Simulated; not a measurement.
# ZnCu: the spin part of the Knight shift

Wanted: spin susceptibility and spin part of the Knight shift of ZnCu, from the response to a Zeeman field.

Main program and level: unnamed code; DFT, PBE, plane-wave PAW, default files (PAW set soft_2), collinear spin, scalar-relativistic.

## Step 1: Starting point

Symmetry: Pm-3m, No. 221, cubic system. Conventional cell: a = 2.945 Å, b = 2.945 Å, c = 2.945 Å, α = 90.00°, β = 90.00°, γ = 90.00°. Nearest to Zn lie 8 Cu at 2.55 Å. Nearest to Cu lie 8 Zn at 2.55 Å. Farther neighbours are not listed.

The cell is an entry of the Crystallography Open Database; it need not be the form that is stable at ambient conditions.

## Step 2: Applying a field to the spins

A field acting on the spins alone polarises the electrons at the Fermi level, and through exchange the cores. The spin density that this leaves at a nucleus gives the contact field (2μ₀/3) μB ρ_s, and its ratio to B is the isotropic contact shift K; the spin-dipolar anisotropy is not included. The field, 300 T, is far above laboratory fields so that the moment stands clear of numerical noise; it splits the spins by 35 meV, against a smearing of 50 meV. The net moment comes from states near the Fermi level, so the mesh must be dense.

The input, input.yaml:

```yaml
crystal:
  lattice:
    - [2.945, 0.0, 0.0]
    - [0.0, 2.945, 0.0]
    - [0.0, 0.0, 2.945]
  atoms:
    - { symbol: Zn, position: [0.5, 0.5, 0.5] }
    - { symbol: Cu, position: [0.0, 0.0, 0.0] }
kpoints:
  mp_grid: { grid: [18, 18, 18] }
scf:
  lower_state_search: "off"
  occupations: { method: fermi_dirac, width: 0.05 }
  convergence: { dr2_threshold: 1.0e-10 }
hamiltonian:
  xc: pbe
output:
  efg:
    contact_densities: true
    quadrupole_moments_barn: { Zn: 0.122, Cu: -0.22 }
  forces: false
  dos: { de: 0.02 }
  write_density: true
  write_potential: true
  elf: true
  volumetric_format: npy
magnetization:
  spin_polarized: true
  magnetic_field: 300
```

The run is started by

```sh
dft run input.yaml --threads 4 --pin off --max-ram 8192MiB --backend cpu --events-out ev --progress --plain --runs-dir out
```

Numbers of over 12 decimals in the logs are rounded to 6 here.

The log of the run:

```text
[a pick of lines, long numbers rounded; other set-up, energy and force rows are left out]
Functional definition: PBE
Basis set: ecut = 420 eV, 485 PW (Γ)
Symmetry: 48 space group operations
k-points: 220 of 5832
SCF iter   1: F=—  HF=-9946.262046 eV  |F-HF|=—  |Δ(HF+E_count)|=         —  Δρ=1.38e-1 (↑1.36e-1 ↓1.38e-1)  dr2=1.34e1  dr2_m=2.47e-4  M=0.015 μB ∫|m|=0.015 μB  β_m=1.00  ethr=3.10e-3  ⟨swp⟩=5.3  Hψ=37327  notcnv=0
preconditioner: auto → none  [metal: Δε(μ)=0.004 eV  Ē_g=12.037 eV  σ=0.050 eV  W_gap=0.02  n_scr=6 (ndim 8)  ℏωp=35.2 eV  f_vac=0.000  D(μ)=0.87/eV (n_scr^D=6)  sad-step TF]
SCF iter   2: F=—  HF=-9944.319273 eV  |F-HF|=—  |Δ(HF+E_count)|=    1.94e0  Δρ=3.62e-2 (↑3.62e-2 ↓2.65e-2)  dr2=2.23e-1  dr2_m=1.33e-1  M=0.690 μB ∫|m|=0.690 μB  ethr=3.10e-3  ⟨swp⟩=3.0  Hψ=22468  notcnv=0  defer=95
SCF iter   3: F=—  HF=-9944.746084 eV  |F-HF|=—  |Δ(HF+E_count)|=         —  Δρ=3.86e-2 (↑2.48e-2 ↓3.86e-2)  dr2=2.23e-1  dr2_m=1.23e-1  M=0.094 μB ∫|m|=0.107 μB  β_m=0.30  ethr=7.20e-4  ⟨swp⟩=2.0  Hψ=14142  notcnv=0  defer=132
SCF iter   4: F=—  HF=-9944.494494 eV  |F-HF|=—  |Δ(HF+E_count)|=   2.52e-1  Δρ=3.76e-2 (↑3.76e-2 ↓1.75e-2)  dr2=5.76e-1  dr2_m=6.00e-2  M=0.076 μB ∫|m|=0.085 μB  β_m=0.30  ethr=7.18e-4  ⟨swp⟩=2.9  Hψ=19154  notcnv=0  defer=126
SCF iter   5: F=—  HF=-9944.409253 eV  |F-HF|=—  |Δ(HF+E_count)|=   8.52e-2  Δρ=1.83e-2 (↑1.19e-2 ↓1.83e-2)  dr2=3.87e-2  dr2_m=3.43e-2  M=0.053 μB ∫|m|=0.061 μB  β_m=0.30  ethr=7.18e-4  ⟨swp⟩=2.0  Hψ=14660  notcnv=0  defer=126
SCF iter   6: F=—  HF=-9944.376314 eV  |F-HF|=—  |Δ(HF+E_count)|=         —  Δρ=4.87e-3 (↑4.87e-3 ↓4.47e-3)  dr2=1.25e-2  dr2_m=1.61e-5  M=0.008 μB ∫|m|=0.008 μB  β_m=1.00  ethr=1.25e-4  ⟨swp⟩=5.5  Hψ=34269  notcnv=0  defer=78
SCF iter   7: F=—  HF=-9944.379951 eV  |F-HF|=—  |Δ(HF+E_count)|=   3.64e-3  Δρ=1.58e-3 (↑1.57e-3 ↓1.58e-3)  dr2=8.91e-4  dr2_m=1.74e-7  M=0.009 μB ∫|m|=0.009 μB  β_m=1.00  ethr=4.04e-5  ⟨swp⟩=2.5  Hψ=15731  notcnv=0  defer=125
SCF iter   8: F=—  HF=-9944.382192 eV  |F-HF|=—  |Δ(HF+E_count)|=   2.24e-3  Δρ=2.81e-3 (↑2.79e-3 ↓2.81e-3)  dr2=4.18e-3  dr2_m=2.88e-8  M=0.009 μB ∫|m|=0.009 μB  β_m=0.30  ethr=2.87e-6  ⟨swp⟩=2.0  Hψ=15730  notcnv=0  defer=125
SCF iter   9: F=—  HF=-9944.383245 eV  |F-HF|=—  |Δ(HF+E_count)|=   1.05e-3  Δρ=7.50e-4 (↑7.50e-4 ↓7.50e-4)  dr2=1.84e-4  dr2_m=1.20e-8  M=0.009 μB ∫|m|=0.009 μB  β_m=0.38  ethr=2.87e-6  ⟨swp⟩=2.1  Hψ=13737  notcnv=0  defer=125
SCF iter  10: F=—  HF=-9944.384059 eV  |F-HF|=—  |Δ(HF+E_count)|=   8.15e-4  Δρ=1.95e-3 (↑1.95e-3 ↓1.95e-3)  dr2=2.10e-3  dr2_m=1.09e-9  M=0.009 μB ∫|m|=0.009 μB  β_m=0.43  ethr=5.95e-7  ⟨swp⟩=2.0  Hψ=15525  notcnv=0  defer=125
SCF iter  11: F=—  HF=-9944.384437 eV  |F-HF|=—  |Δ(HF+E_count)|=   3.78e-4  Δρ=1.40e-4 (↑1.40e-4 ↓1.26e-4)  dr2=8.23e-6  dr2_m=1.38e-8  M=0.009 μB ∫|m|=0.009 μB  β_m=0.62  ethr=5.95e-7  ⟨swp⟩=2.0  Hψ=15675  notcnv=0  defer=125
SCF iter  12: F=—  HF=-9944.384461 eV  |F-HF|=—  |Δ(HF+E_count)|=   2.42e-5  Δρ=1.04e-5 (↑8.82e-6 ↓1.04e-5)  dr2=5.07e-8  dr2_m=1.03e-9  M=0.009 μB ∫|m|=0.009 μB  β_m=0.73  ethr=2.65e-8  ⟨swp⟩=2.1  Hψ=17927  notcnv=0  defer=125
SCF iter  13: F=—  HF=-9944.384461 eV  |F-HF|=—  |Δ(HF+E_count)|=   1.54e-7  Δρ=4.78e-6 (↑4.43e-6 ↓4.78e-6)  dr2=1.06e-8  dr2_m=1.47e-10  M=0.009 μB ∫|m|=0.009 μB  β_m=0.79  ethr=1.64e-10  ⟨swp⟩=2.0  Hψ=13731  notcnv=0  defer=125
SCF iter  14: F=—  HF=-9944.384461 eV  |F-HF|=—  |Δ(HF+E_count)|=   4.35e-9  Δρ=4.72e-6 (↑4.72e-6 ↓4.55e-6)  dr2=1.21e-8  dr2_m=2.29e-11  M=0.009 μB ∫|m|=0.009 μB  β_m=0.58  ethr=3.42e-11  ⟨swp⟩=2.0  Hψ=13725  notcnv=0  defer=125
SCF iter  15: F=—  HF=-9944.384461 eV  |F-HF|=—  |Δ(HF+E_count)|=   5.37e-9  Δρ=2.08e-6 (↑2.08e-6 ↓1.96e-6)  dr2=2.25e-9  dr2_m=7.38e-12  M=0.009 μB ∫|m|=0.009 μB  β_m=0.79  ethr=3.42e-11  ⟨swp⟩=2.0  Hψ=10955  notcnv=0  defer=125
SCF iter  16: F=—  HF=-9944.384461 eV  |F-HF|=—  |Δ(HF+E_count)|=   1.15e-9  Δρ=4.46e-7 (↑4.46e-7 ↓4.18e-7)  dr2=1.05e-10  dr2_m=7.58e-13  M=0.009 μB ∫|m|=0.009 μB  β_m=0.90  ethr=7.25e-12  ⟨swp⟩=2.0  Hψ=11157  notcnv=0  defer=125
SCF iter  17: F=-9944.384461 eV  HF=-9944.384461 eV  |F-HF|=0.00e0  |Δ(HF+E_count)|=  5.46e-11  Δρ=5.02e-8 (↑5.02e-8 ↓5.02e-8)  dr2=1.41e-12  dr2_m=1.64e-14  M=0.009 μB ∫|m|=0.009 μB  ethr=1.00e-12  ⟨swp⟩=3.9  Hψ=21949  notcnv=0
SCF converged after 17 iterations
Magnetization: 0.0090 μB (15.5045 up, 15.4955 down)
Absolute magnetization: 0.0090 μB (∫|ρ↑−ρ↓|, with the PAW one-centre terms)
Per-site moments (μB) at R_I (Å): [(0.00185325, 1.052058), (0.00339186, 1.052058)]
Free energy (F): -9944.384461 eV
Fermi energy:    14.526552 eV
--- PAW observables at the nuclei: V_zz in 10²¹ V/m², potentials from the cell's mean, atoms counted from 1 ---
  atom   1  Zn V_zz =    -0.000000   η = 0.0000   by run symmetry: forbidden   C_q = -0.0000 MHz
            electrostatic potential = -3948.869452 V   contact ρ = 166613.760902 e/Å³   contact ρ_s (e/Å³): all electrons +0.036560, valence +0.036751
  atom   2  Cu V_zz =    +0.000000   η = 0.0000   by run symmetry: forbidden   C_q = -0.0000 MHz
            electrostatic potential = -3760.889757 V   contact ρ = 147559.951991 e/Å³   contact ρ_s (e/Å³): all electrons +0.033946, valence +0.039675
--- Band table (eV; the first three rows and the last of 440) ---
  k-point 0 ↑: bands = ["-98.4991", "-55.8682", "-55.8682", "-55.8682", "4.1258", "6.6748", "6.6748", "7.3748", "7.3748", "7.3748", "10.9396", "10.9396", "11.7955", "11.7955", "11.7955", "20.6771", "20.6771", "20.6771", "25.7254", "25.7254"]
  k-point 1 ↑: bands = ["-98.4990", "-55.8685", "-55.8681", "-55.8681", "4.1818", "6.6814", "6.6869", "7.3699", "7.3699", "7.3774", "10.9361", "10.9449", "11.7761", "11.7761", "11.7932", "20.1118", "20.7629", "20.7629", "25.7546", "26.0664"]
  k-point 2 ↑: bands = ["-98.4990", "-55.8693", "-55.8681", "-55.8681", "4.3487", "6.7005", "6.7225", "7.3555", "7.3555", "7.3847", "10.9261", "10.9585", "11.7213", "11.7213", "11.7866", "18.8819", "21.0165", "21.0165", "25.8421", "26.3515"]
  k-point 219 ↓: bands = ["-98.4600", "-55.8390", "-55.8390", "-55.8390", "6.8267", "6.8267", "6.8267", "7.7121", "7.7121", "10.2516", "10.2516", "10.2516", "12.0904", "12.0904", "18.3790", "18.8449", "18.8449", "18.8449", "19.0603", "19.0603"]
```

It took 11 s on 4 threads of Arm Neoverse N1, shared host; peak memory 0.47 GiB; 40 s of CPU time.

The moment is 0.00897 μB a cell, a spin susceptibility of 8.35 × 10⁻⁶ emu per mole of atoms. With 7.769 T for 1 e/Å³:

| site | nucleus | contact shift (ppm) | from valence states | rest (mostly cores) |
| --- | --- | --- | --- | --- |
| Zn | 67Zn | 947 | 952 | -5.0 |
| Cu | 63Cu | 879 | 1030 | -148 |

The split depends on the files: semicore shells that they treat as valence count in the first part.

## Step 3: Is the response linear?

The shift is a ratio that holds only while the moment grows in step with the field, so the field is doubled.

input.yaml, as its differences from that of step 2:

```diff
@@ -21,9 +21,4 @@
   forces: false
-  dos: { de: 0.02 }
-  write_density: true
-  write_potential: true
-  elf: true
-  volumetric_format: npy
 magnetization:
   spin_polarized: true
-  magnetic_field: 300
+  magnetic_field: 600
```

The log of the run:

```text
[a pick of lines, long numbers rounded; other set-up, energy and force rows are left out]
[...]
Basis set: ecut = 420 eV, 485 PW (Γ)
[... 1 set-up line as in the run before ...]
k-points: 220 of 5832
[...]
SCF converged after 17 iterations
Magnetization: 0.0180 μB (15.5090 up, 15.4910 down)
Absolute magnetization: 0.0180 μB (∫|ρ↑−ρ↓|, with the PAW one-centre terms)
Per-site moments (μB) at R_I (Å): [(0.00371473, 1.052058), (0.00681304, 1.052058)]
Free energy (F): -9944.384695 eV
Fermi energy:    14.525702 eV
[...]
atom   1  Zn V_zz =    +0.000000   η = 0.0000   by run symmetry: forbidden   C_q = +0.0000 MHz
[...]
atom   2  Cu V_zz =    +0.000000   η = 0.0000   by run symmetry: forbidden   C_q = -0.0000 MHz
[...]
```

Elapsed: 10 s, on 4 threads; peak memory 0.46 GiB.

The moment goes from 0.00897 to 0.0180 μB, a factor of 2.00, and the shift of Zn from 947 to 960 ppm. The response is linear on all sites, to 3 % of the larger of shift and valence part or 3 ppm; the largest move is +14 ppm, on Cu.

## Step 4: Other settings

Each row names what differs in the settings from the first run, the PAW files staying the same unless named (PBE, default files (PAW set soft_2), mesh 18×18×18, fermi dirac smearing of 0.05 eV, cutoff 420 eV, 300 T). Shifts in ppm; times on 4 threads of Arm Neoverse N1, shared host.

| run | time | χ_s (10⁻⁶ emu/mol) | Zn | Cu |
| --- | --- | --- | --- | --- |
| first run | 11 s | 8.35 | 947 | 879 |
| LDA | 10 s | 7.56 | 983 | 916 |
| mesh 13×13×13 | 5.1 s | 15.1 | 2170 | 2140 |
| PBEsol | 10 s | 8.37 | 992 | 901 |
| r2SCAN, cutoff 500 eV | 24 s | 9.25 | 958 | 901 |
| mesh 23×23×23 | 16 s | 11.1 | 1670 | 1670 |

## Step 5: Results

```yaml
67zn_contact_shift: 947 ppm
63cu_contact_shift: 879 ppm
spin_susceptibility: 8.35 × 10⁻⁶ emu per mole of atoms
```

What this shows: The spin part of the Knight shift is 947 ppm on Zn and 879 ppm on Cu in the first run. For its size, with shifts under 60 ppm counted as 60, Cu moves most with the settings. The finer mesh 23×23×23 changes the shift of Cu by +90 %; at least one site moves by over 5 %, so the first run is not converged in the mesh. Another functional changes the shift of Cu by +4 % (LDA), +2 % (PBEsol) and +2 % (r2SCAN, with its higher cutoff). Over the rows of this table on the first cell the shift spans 947 to 2170 ppm on Zn and 879 to 2140 ppm on Cu. 1 further run of this session (failed, refused or on trial settings) is not shown. The orbital shift is left out; on d- and f-block metals such as Cu it can be large.

[Logs are printed without paths, hosts, clocks, repeated set-up lines and the standing remarks that a program may print on its own settings, such as how far it seeks lower states.]

[Hosts, paths, dates, database ids (printed as entryN), source tags and the programs' standing remarks are cut or masked in the printed files.]
